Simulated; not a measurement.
# The substitutional impurity Cd_Al in Al2O3 (R-3c) at charge −1

Wanted: the geometry of Cd_Al at charge −1 in Al2O3 (R-3c), and the states that it brings. We take a cell of 80 host atoms with 1 Al taken out and 1 Cd put in.

Method: plane-wave PAW DFT, PBEsol; relaxation and single points of a defect supercell at fixed charge in a uniform background.

## 1. The structure

The cell holds 80 atoms: 31 Al, 1 Cd and 48 O. Cell: a = 10.278 Å, b = 10.278 Å, c = 10.278 Å, α = 55.3°, β = 55.3°, γ = 55.3°. It derives from Al2O3 (space group R-3c). Nearest the centre at fractional (0.426, 0.426, 0.426): Cd2 at 0.00 Å, O49 at 1.86 Å, O20 at 1.86 Å, O26 at 1.86 Å, O47 at 1.97 Å, O25 at 1.97 Å, O18 at 1.97 Å, Al1 at 2.66 Å. The cell carries charge −1.

Known beforehand: the electronic dielectric constant, (3.29, 3.29, 3.26), and the static one, (9.66, 9.66, 11.75), from a response run on this crystal (DFPT, PBEsol) at that run's own cell.

The cell's shortest repeat is 9.5 Å.

## 2. Relaxing the atoms, PBEsol

Random displacements of about 0.05 Å break the site symmetry at the start, so that the relaxation can reach a distorted minimum if there is one. Forces are taken at one point at (¼, ¼, ¼). The cell holds 1 electron more than the neutral one, with a uniform background that keeps it neutral on the whole.

The input, qm1.relax/input.yaml:

```yaml
crystal:
  lattice:
    - [4.77330533, 2.75586912, 8.67524507]
    - [-4.77330533, 2.75586912, 8.67524507]
    - [0.0, -5.51173823, 8.67524507]
  atoms:
    - { symbol: Al, position: [0.3239766, 0.3239766, 0.3239766] }
    - { symbol: Cd, position: [0.4260234, 0.4260234, 0.4260234] }
    - { symbol: Al, position: [0.0739766, 0.0739766, 0.0739766] }
    - { symbol: Al, position: [0.1760234, 0.1760234, 0.1760234] }
    - { symbol: O, position: [0.22208415, 0.02791585, 0.375] }
    - { symbol: O, position: [0.47208415, 0.125, 0.27791585] }
    - { symbol: O, position: [0.02791585, 0.375, 0.22208415] }
    - { symbol: O, position: [0.375, 0.22208415, 0.02791585] }
    - { symbol: O, position: [0.125, 0.27791585, 0.47208415] }
    - { symbol: O, position: [0.27791585, 0.47208415, 0.125] }
    - { symbol: Al, position: [0.3239766, 0.3239766, 0.8239766] }
    - { symbol: Al, position: [0.4260234, 0.4260234, 0.9260234] }
    - { symbol: Al, position: [0.0739766, 0.0739766, 0.5739766] }
    - { symbol: Al, position: [0.1760234, 0.1760234, 0.6760234] }
    - { symbol: O, position: [0.22208415, 0.02791585, 0.875] }
    - { symbol: O, position: [0.47208415, 0.125, 0.77791585] }
    - { symbol: O, position: [0.02791585, 0.375, 0.72208415] }
    - { symbol: O, position: [0.375, 0.22208415, 0.52791585] }
    - { symbol: O, position: [0.125, 0.27791585, 0.97208415] }
    - { symbol: O, position: [0.27791585, 0.47208415, 0.625] }
    - { symbol: Al, position: [0.3239766, 0.8239766, 0.3239766] }
    - { symbol: Al, position: [0.4260234, 0.9260234, 0.4260234] }
    - { symbol: Al, position: [0.0739766, 0.5739766, 0.0739766] }
    - { symbol: Al, position: [0.1760234, 0.6760234, 0.1760234] }
    - { symbol: O, position: [0.22208415, 0.52791585, 0.375] }
    - { symbol: O, position: [0.47208415, 0.625, 0.27791585] }
    - { symbol: O, position: [0.02791585, 0.875, 0.22208415] }
    - { symbol: O, position: [0.375, 0.72208415, 0.02791585] }
    - { symbol: O, position: [0.125, 0.77791585, 0.47208415] }
    - { symbol: O, position: [0.27791585, 0.97208415, 0.125] }
    - { symbol: Al, position: [0.3239766, 0.8239766, 0.8239766] }
    - { symbol: Al, position: [0.4260234, 0.9260234, 0.9260234] }
    - { symbol: Al, position: [0.0739766, 0.5739766, 0.5739766] }
    - { symbol: Al, position: [0.1760234, 0.6760234, 0.6760234] }
    - { symbol: O, position: [0.22208415, 0.52791585, 0.875] }
    - { symbol: O, position: [0.47208415, 0.625, 0.77791585] }
    - { symbol: O, position: [0.02791585, 0.875, 0.72208415] }
    - { symbol: O, position: [0.375, 0.72208415, 0.52791585] }
    - { symbol: O, position: [0.125, 0.77791585, 0.97208415] }
    - { symbol: O, position: [0.27791585, 0.97208415, 0.625] }
    - { symbol: Al, position: [0.8239766, 0.3239766, 0.3239766] }
    - { symbol: Al, position: [0.9260234, 0.4260234, 0.4260234] }
    - { symbol: Al, position: [0.5739766, 0.0739766, 0.0739766] }
    - { symbol: Al, position: [0.6760234, 0.1760234, 0.1760234] }
    - { symbol: O, position: [0.72208415, 0.02791585, 0.375] }
    - { symbol: O, position: [0.97208415, 0.125, 0.27791585] }
    - { symbol: O, position: [0.52791585, 0.375, 0.22208415] }
    - { symbol: O, position: [0.875, 0.22208415, 0.02791585] }
    - { symbol: O, position: [0.625, 0.27791585, 0.47208415] }
    - { symbol: O, position: [0.77791585, 0.47208415, 0.125] }
    - { symbol: Al, position: [0.8239766, 0.3239766, 0.8239766] }
    - { symbol: Al, position: [0.9260234, 0.4260234, 0.9260234] }
    - { symbol: Al, position: [0.5739766, 0.0739766, 0.5739766] }
    - { symbol: Al, position: [0.6760234, 0.1760234, 0.6760234] }
    - { symbol: O, position: [0.72208415, 0.02791585, 0.875] }
    - { symbol: O, position: [0.97208415, 0.125, 0.77791585] }
    - { symbol: O, position: [0.52791585, 0.375, 0.72208415] }
    - { symbol: O, position: [0.875, 0.22208415, 0.52791585] }
    - { symbol: O, position: [0.625, 0.27791585, 0.97208415] }
    - { symbol: O, position: [0.77791585, 0.47208415, 0.625] }
    - { symbol: Al, position: [0.8239766, 0.8239766, 0.3239766] }
    - { symbol: Al, position: [0.9260234, 0.9260234, 0.4260234] }
    - { symbol: Al, position: [0.5739766, 0.5739766, 0.0739766] }
    - { symbol: Al, position: [0.6760234, 0.6760234, 0.1760234] }
    - { symbol: O, position: [0.72208415, 0.52791585, 0.375] }
    - { symbol: O, position: [0.97208415, 0.625, 0.27791585] }
    - { symbol: O, position: [0.52791585, 0.875, 0.22208415] }
    - { symbol: O, position: [0.875, 0.72208415, 0.02791585] }
    - { symbol: O, position: [0.625, 0.77791585, 0.47208415] }
    - { symbol: O, position: [0.77791585, 0.97208415, 0.125] }
    - { symbol: Al, position: [0.8239766, 0.8239766, 0.8239766] }
    - { symbol: Al, position: [0.9260234, 0.9260234, 0.9260234] }
    - { symbol: Al, position: [0.5739766, 0.5739766, 0.5739766] }
    - { symbol: Al, position: [0.6760234, 0.6760234, 0.6760234] }
    - { symbol: O, position: [0.72208415, 0.52791585, 0.875] }
    - { symbol: O, position: [0.97208415, 0.625, 0.77791585] }
    - { symbol: O, position: [0.52791585, 0.875, 0.72208415] }
    - { symbol: O, position: [0.875, 0.72208415, 0.52791585] }
    - { symbol: O, position: [0.625, 0.77791585, 0.97208415] }
    - { symbol: O, position: [0.77791585, 0.97208415, 0.625] }
  host:
    repeats: [2, 2, 2]
    atoms:
      - { symbol: Al, position: [0.6479532, 0.6479532, 0.6479532] }
      - { symbol: Al, position: [0.8520468, 0.8520468, 0.8520468] }
      # ... 8 more atoms of the perfect host
total_charge: -1
basis:
  ecutwfc: 420
  xc_grid: 2
hamiltonian:
  xc: pbesol
  pseudopotentials: { kind: paw, paw: { folder: soft_1 }, xc_functional: pbe }
kpoints:
  mp_grid: { grid: [1, 1, 1], shift: [0.25, 0.25, 0.25] }
scf:
  occupations: { method: fixed }
  max_iter: 100
output:
  forces: true
  charged_corrections:
    epsilon: [3.29, 3.29, 3.26]
    static_epsilon: [9.66, 9.66, 11.75]
    defect_position: [0.426023, 0.426023, 0.426023]
relax:
  f_tol: 0.02
  max_steps: 80
  random_displacement: { amplitude: 0.05, seed: 3971 }
checkpoint:
  write: "../qm1.relax.run"
  compress: false
  write_wavefunctions: true
  write_every: 100000
```

On the command line:

```sh
> dft run input.yaml --threads 4 --pin off --max-ram 7536MiB --backend cpu --events-out ev --progress --plain --runs-dir out
```

Numbers of over 12 decimals in the logs are rounded to 6 here.

The log of the run:

```text
[... repeated set-up lines and file paths are left out, and long positions are rounded to six places ...]
Engine: dft, aarch64-unknown-linux-gnu
Pseudopotentials: kind: paw
Pseudopotential: Al, paw, valence charge 3, recommended cutoff 420 eV (normal), soft_1/Al.paw
Pseudopotential: Cd, paw, valence charge 20, recommended cutoff 420 eV (normal), soft_1/Cd.paw
Pseudopotential: O, paw, valence charge 6, recommended cutoff 420 eV (normal), soft_1/O.paw
Functional definition: PBEsol
  exchange = pbesol_x
  correlation = pbesol_c
Crystal: 80 atoms, lattice volume = 684.717 Å³
Basis set: ecut = 420 eV, 13355 PW (Γ), exchange–correlation on 144×144×144 points (8 copies of the dense FFT grid, shifted against one another)
Bands: 281, of which v1, the nominal top of the filled ones, is band 201 counted from 1 (200 counted from 0)
Symmetry: 1 space group operations
k-points: 1
Non-local potential: Al, projectors of the file, l = 0: 2, l = 1: 2, l = 2: 1
Non-local potential: Cd, projectors of the file, l = 0: 3, l = 1: 2, l = 2: 2, l = 3: 1
Non-local potential: O, projectors of the file, l = 0: 2, l = 1: 2, l = 2: 1
PAW form: soft (Blöchl's): semilocal exchange-correlation on the pseudo side does not see the compensation charge
PAW frozen core: Al, regenerated for the run's functional, and the local potential with it (the file was generated under x = pbe(κ = 0.804, μ = 0.219515), c = pbe(β = 0.066725))
PAW frozen core: Cd, regenerated for the run's functional, and the local potential with it (the file was generated under x = pbe(κ = 0.804, μ = 0.219515), c = pbe(β = 0.066725))
PAW frozen core: O, regenerated for the run's functional, and the local potential with it (the file was generated under x = pbe(κ = 0.804, μ = 0.219515), c = pbe(β = 0.066725))
PAW one-centre angular grid: Al, 110 points (default); XC on 64 Gauss nodes
PAW one-centre angular grid: Cd, 590 points (default); XC on 64 Gauss nodes
PAW one-centre angular grid: O, 110 points (default); XC on 64 Gauss nodes
Initial density: superposition of atomic densities (chi_scale 0.1, normalization cell, long waves kept (reshape's long-wave potential 0.66 eV rms))
Initial wavefunctions: pseudopotential atomic-orbital guess
Functional: x = pbesol(κ = 0.804, μ = 0.123457), c = pbesol(β = 0.046)
SCF iter   1: F=—  HF=-51500.081662 eV  |F-HF|=—  |Δ(HF+E_count)|=         —  Δρ=1.18e-1  dr2=1.08e2  ethr=3.10e-3  ⟨swp⟩=6.0  Hψ=860  notcnv=0  defer=78
preconditioner: auto → Resta (q_TF=auto, 2.497 Å⁻¹)  ε∞=3.3  [insulator: Δε(μ)=6.411 eV  Ē_g=18.466 eV  n_scr=174 (ndim 8)  ℏωp=28.2 eV  f_vac=0.000  ε∞_Penn≈3.3]
SCF iter   2: F=—  HF=-51469.620702 eV  |F-HF|=—  |Δ(HF+E_count)|=    3.05e1  Δρ=4.19e-2  dr2=1.09e1  ethr=3.10e-3  ⟨swp⟩=3.0  Hψ=646  notcnv=0  defer=78
SCF iter   3: F=—  HF=-51466.719720 eV  |F-HF|=—  |Δ(HF+E_count)|=    2.90e0  Δρ=1.90e-2  dr2=2.01e0  ethr=2.70e-3  ⟨swp⟩=2.0  Hψ=302  notcnv=0  defer=78
SCF iter   4: F=—  HF=-51466.248854 eV  |F-HF|=—  |Δ(HF+E_count)|=   4.71e-1  Δρ=3.83e-3  dr2=6.55e-2  ethr=4.99e-4  ⟨swp⟩=2.0  Hψ=491  notcnv=0  defer=78
SCF iter   5: F=—  HF=-51466.240888 eV  |F-HF|=—  |Δ(HF+E_count)|=   7.97e-3  Δρ=1.32e-3  dr2=9.38e-3  ethr=1.63e-5  ⟨swp⟩=2.0  Hψ=492  notcnv=0  defer=78
SCF iter   6: F=—  HF=-51466.242269 eV  |F-HF|=—  |Δ(HF+E_count)|=   1.38e-3  Δρ=5.36e-4  dr2=1.56e-3  ethr=2.33e-6  ⟨swp⟩=2.0  Hψ=364  notcnv=0  defer=78
SCF iter   7: F=—  HF=-51466.242079 eV  |F-HF|=—  |Δ(HF+E_count)|=   1.90e-4  Δρ=1.34e-4  dr2=1.14e-4  ethr=3.87e-7  ⟨swp⟩=2.0  Hψ=408  notcnv=0  defer=78
SCF iter   8: F=—  HF=-51466.242110 eV  |F-HF|=—  |Δ(HF+E_count)|=   3.04e-5  Δρ=3.99e-5  dr2=1.02e-5  ethr=2.84e-8  ⟨swp⟩=2.0  Hψ=408  notcnv=0  defer=78
SCF iter   9: F=-51466.242110 eV  HF=-51466.242111 eV  |F-HF|=1.18e-6  |Δ(HF+E_count)|=   1.39e-6  Δρ=1.84e-5  dr2=1.71e-6  ethr=2.49e-9  ⟨swp⟩=4.0  Hψ=713  notcnv=0
SCF 1 converged in 9 iterations: F = -51466.242110 eV  dr2 = 1.71e-6
  greatest PAW one-centre occupation: 1.001 electrons in one spin orbital (limit 2), on the Cd atom at site 1 (counted from 0), in its partial waves of l = 1
relax step   1: F+E_penalty+E_count = -51466.24210982 eV  Δ(F+E_penalty+E_count) = +0.000e0 eV  max|allowed force component| = 9.933e0 eV/Å  Δτ_max = 0.0000 Å  (9 SCF iters, dr2 threshold 1.00e-5 eV, accepted)
[... the SCF cycles and remarks between the steps are left out from here to the last step ...]
relax step   2: F+E_penalty+E_count = -51472.23669369 eV  Δ(F+E_penalty+E_count) = -5.995e0 eV  max|allowed force component| = 2.624e0 eV/Å  Δτ_max = 0.1930 Å  (6 SCF iters, dr2 threshold 1.00e-4 eV, accepted)
relax step   3: F+E_penalty+E_count = -51473.78129900 eV  Δ(F+E_penalty+E_count) = -1.545e0 eV  max|allowed force component| = 2.786e-1 eV/Å  Δτ_max = 0.2000 Å  (6 SCF iters, dr2 threshold 1.00e-4 eV, accepted)
relax step   4: F+E_penalty+E_count = -51473.81175303 eV  Δ(F+E_penalty+E_count) = -3.045e-2 eV  max|allowed force component| = 2.559e-1 eV/Å  Δτ_max = 0.0366 Å  (6 SCF iters, dr2 threshold 4.85e-6 eV, accepted)
relax step   5: F+E_penalty+E_count = -51473.82295714 eV  Δ(F+E_penalty+E_count) = -1.120e-2 eV  max|allowed force component| = 7.521e-3 eV/Å  Δτ_max = 0.0138 Å  (5 SCF iters, dr2 threshold 4.09e-6 eV, accepted)
iter 1 solved again at ethr=1.45e-10 eV; its pass at ethr=3.10e-3 eV (dr2=5.84e-7 eV) is discarded
SCF iter   1: F=—  HF=-51473.822947 eV  |F-HF|=—  |Δ(HF+E_count)|=         —  Δρ=9.66e-6  dr2=5.84e-7  ethr=1.45e-10  ⟨swp⟩=1.0  Hψ=638  notcnv=0  defer=76
SCF iter   2: F=—  HF=-51473.822957 eV  |F-HF|=—  |Δ(HF+E_count)|=   1.07e-5  Δρ=5.34e-6  dr2=2.05e-7  ethr=1.45e-10  ⟨swp⟩=2.0  Hψ=405  notcnv=0  defer=76
SCF iter   3: F=-51473.822957 eV  HF=-51473.822957 eV  |F-HF|=3.18e-8  |Δ(HF+E_count)|=   1.21e-8  Δρ=2.90e-6  dr2=4.99e-8  ethr=2.49e-11  ⟨swp⟩=4.0  Hψ=710  notcnv=0
SCF 6 converged in 3 iterations: F = -51473.822957 eV  dr2 = 4.99e-8
relax step   6: F+E_penalty+E_count = -51473.82295725 eV  Δ(F+E_penalty+E_count) = -1.153e-7 eV  max|allowed force component| = 7.560e-3 eV/Å  Δτ_max = 0.0000 Å  (3 SCF iters, accepted)
NSCF: frozen V_eff on 1 k-points
the band table was solved once a step of the walk had ended and its energy, with any forces and stress, was formed, with the checks that follow a solve (1436 applications of the Hamiltonian). They found nothing against the state; [...]
SCF converged after 3 iterations
Free energy (F): -51473.822957 eV
Harris-Foulkes:  -51473.822957 eV  (|F-HF|=3.18e-8)
Internal energy: -51473.822957 eV  (E = F + TS)
E sigma→0 (E₀):  -51473.822957 eV
Fermi energy:    8.588294 eV
--- Per-component energies (eV) ---
  E_band       = 107.695553
  E_kinetic    = 9540.781529
  E_local      = -19966.933873  (includes V_loc(G=0)·N_el)
  E_nonlocal   = 2952.244089
  E_hartree    = 7983.360061
  E_xc         = -4811.232410
  E_vxc        = -5597.737667  (∫ρ·V_xc dr)
  E_paw        = -25759.095284  (= ΣΔE_a)
  E_vpaw       = -2787.420583  (= ΣTr[D̂ρ^β])
  E_aug_tail   = 0.038557  (compensation charges beyond the density's cutoff)
  E_ewald      = -21415.614718
  E_core_change = 2.629092  (= ΣΔE_core)
  E_smearing   = -0.000000  (= −TS)
  E_closure    = 0.000000  (closes the sum)
  E_deformation_potential = -18.782552  (in the stress; not in F)
  Σ components = -51473.822957   (vs F -51473.822957, Δ=0.00e0)
--- Forces (eV/Å), atoms counted from 1 ---
  atom   1  Al    -0.00056720    -0.00109851     0.00442030
  atom   2  Cd     0.00081182     0.00033913     0.00097821
  [... 15 atoms left out ...]
  atom  18  O      0.00327597     0.00335080    -0.00180788
  [... 1 atom left out ...]
  atom  20  O     -0.00219557     0.00217678    -0.00201739
  [... 4 atoms left out ...]
  atom  25  O      0.00132491    -0.00275731    -0.00113116
  atom  26  O      0.00102453     0.00111315    -0.00010644
  [... 20 atoms left out ...]
  atom  47  O     -0.00520950    -0.00131410     0.00002379
  [... 1 atom left out ...]
  atom  49  O      0.00121825     0.00116012    -0.00344548
  [... 3 atoms left out ...]
  atom  53  Al     0.00307088    -0.00239021    -0.00290085
  [... 9 atoms left out ...]
  atom  63  Al    -0.00000333     0.00479904    -0.00314339
  [... 17 atoms left out ...]
  max |Σ_I F_I| component: 2.91e-5 eV/Å
--- Charged-cell corrections in eV (Makov–Payne, q = -1.000 e, ε = [9.660, 9.660, 11.750]) ---
  F (periodic)     = -51473.822957  (uncorrected; the corrections below are reported, never added to it)
  E_corr1          = +0.228800  (monopole, q²α_M/2ε̄L, of the cell on which ε is isotropic)
  F Makov-Payne    = -51473.594158  (F + E_corr1; no measured alignment; for a localised charge, not one spread in a band: unchecked)
  no potential alignment in this run, which stands beside a crystal: run the host's input off dft write-host-input, and read the two finished runs by dft place-levels (neither reads a slab, a wire or a sheet, whose cell leaves a vacuum)
--- Band table (eV) ---
  k-point 0: bands = ["-90.8673", "-52.0479", "-52.0092", "-52.0092", [... 273 left out ...] "20.8424", "20.9215", "20.9575", "20.9626"]
--- Relaxed structure (6 steps of the walk, 6 accepted, 0 SCFs on fresh bases) ---
  F+E_penalty+E_count = -51473.82295725 eV   max|allowed force component| = 7.560e-3 eV/Å
  atoms:
    - { symbol: Al, position: [0.327943, 0.327191, 0.326788] }
    - { symbol: Cd, position: [0.437919, 0.437200, 0.436795] }
    [... 15 atoms left out ...]
    - { symbol: O, position: [0.377298, 0.205261, 0.530000] }
    [... 1 atom left out ...]
    - { symbol: O, position: [0.248429, 0.474397, 0.656666] }
    [... 4 atoms left out ...]
    - { symbol: O, position: [0.205990, 0.530388, 0.376171] }
    - { symbol: O, position: [0.475154, 0.657049, 0.247292] }
    [... 20 atoms left out ...]
    - { symbol: O, position: [0.531154, 0.376556, 0.204832] }
    [... 1 atom left out ...]
    - { symbol: O, position: [0.657774, 0.247714, 0.474036] }
    [... 3 atoms left out ...]
    - { symbol: Al, position: [0.575655, 0.072194, 0.571982] }
    [... 9 atoms left out ...]
    - { symbol: Al, position: [0.573126, 0.574908, 0.071795] }
    [... 17 atoms left out ...]
```

Run time: 85 s. Hardware: 4 threads of Arm Neoverse V1, shared host; peak memory 1.4 GiB.

The steps of the relaxation:

```
step  energy less that of the first step (eV)  largest force component (eV/Å)
   1                                   0.0000                          9.9325
   2                                  -5.9946                          2.6242
   3                                  -7.5392                          0.2786
   4                                  -7.5696                          0.2559
   5                                  -7.5808                          0.0075
   6                                  -7.5808                          0.0076
```

The atoms that moved most (Å, from the sites as typed, ahead of the random displacement, the mean shift of all atoms taken out):

```
atom      dx      dy      dz  length
 O20  -0.155  -0.254   0.041   0.300
 O26  -0.142   0.261   0.041   0.300
 O49   0.297  -0.008   0.041   0.300
 Cd2   0.000   0.000   0.295   0.295
 O47   0.004   0.104  -0.106   0.149
 O25  -0.092  -0.048  -0.106   0.149
 O18   0.088  -0.056  -0.106   0.149
 Al1   0.000   0.000   0.089   0.089
```

The largest force component ends at 0.0076 eV/Å, within the tolerance of 0.02 eV/Å. The energy fell by 7.58 eV, counted from the randomly displaced start.

Neighbours of Cd2 at the end:

```
atom  distance (Å)
 O26         2.044
 O20         2.044
 O49         2.044
 O25         2.324
 O18         2.324
 O47         2.325
 Al1         2.863
Al33         2.877
Al63         2.877
Al53         2.877
```

[end of part 1 of 2]

[Logs are printed without paths, hosts, clocks, repeated set-up lines and the standing remarks that a program may print on its own settings, such as how far it seeks lower states.]

[Hosts, paths, dates, database ids (printed as entryN), source tags and the programs' standing remarks are cut or masked in the printed files.]

[A defect's name tells the site on which it was built; relaxed atoms can leave that site.]

[For some hosts the program warned that the k-mesh of the response run may be too coarse for force constants and the static dielectric constant; such warnings are not shown here.]
